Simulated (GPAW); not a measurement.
An input for GPAW 26.7.0 (Li2Se (Fm-3m)):

```python
import json
import numpy as np
from gpaw.mpi import world
from gpaw.response.g0w0 import G0W0

gw = G0W0('full.gpw',
    filename='gw',
    kpts=[0, 5],
    bands=(2, 6),
    ecut=250.0,
    integrate_gamma='WS',
    ppa=True,
    ecut_extrapolation=True)
gw.calculate()
res = {mode: {k: v for k, v in r.items() if k != 'sigma_eskwn'}
       for mode, r in gw.all_results.items()}

if world.rank == 0:
    with open('result.json', 'w') as f:
        json.dump(res, f, default=lambda x: x.tolist())
```

```sh
mpirun -n 4 gpaw python run.py
```

The stored states that it reads are on a 4×4×4 mesh. The structure is cubic, space group Fm-3m (No. 225). Conventional cell: a = 6.005 Å, b = 6.005 Å, c = 6.005 Å, α = 90.00°, β = 90.00°, γ = 90.00°. Nearest to Li lie 4 Se at 2.60 Å. Se has 8 Li at 2.60 Å nearest. Farther neighbours and most contacts between anions are not listed.

Question: How long will it take on 4 MPI ranks of Arm Neoverse V2, shared host, and how much memory?

It took 14 min; on shared hardware allow 6.9 min to 28 min. Peak host memory was 1.7 GiB.

The screening grows as filled bands × empty bands × pairs of k points, times the square of the screening basis for the matrix.

[Paths, hosts, dates, memory and timing lines, banners, echoed tables and standing remarks are left out of the program output.]

[Logs are printed without paths, hosts, clocks, repeated set-up lines and the standing remarks that a program may print on its own settings, such as how far it seeks lower states.]

[Runs of the session that timed out or met a known fault of the program may be left out.]

[Hosts, paths, dates, database ids (printed as entryN), source tags and the programs' standing remarks are cut or masked in the printed files.]
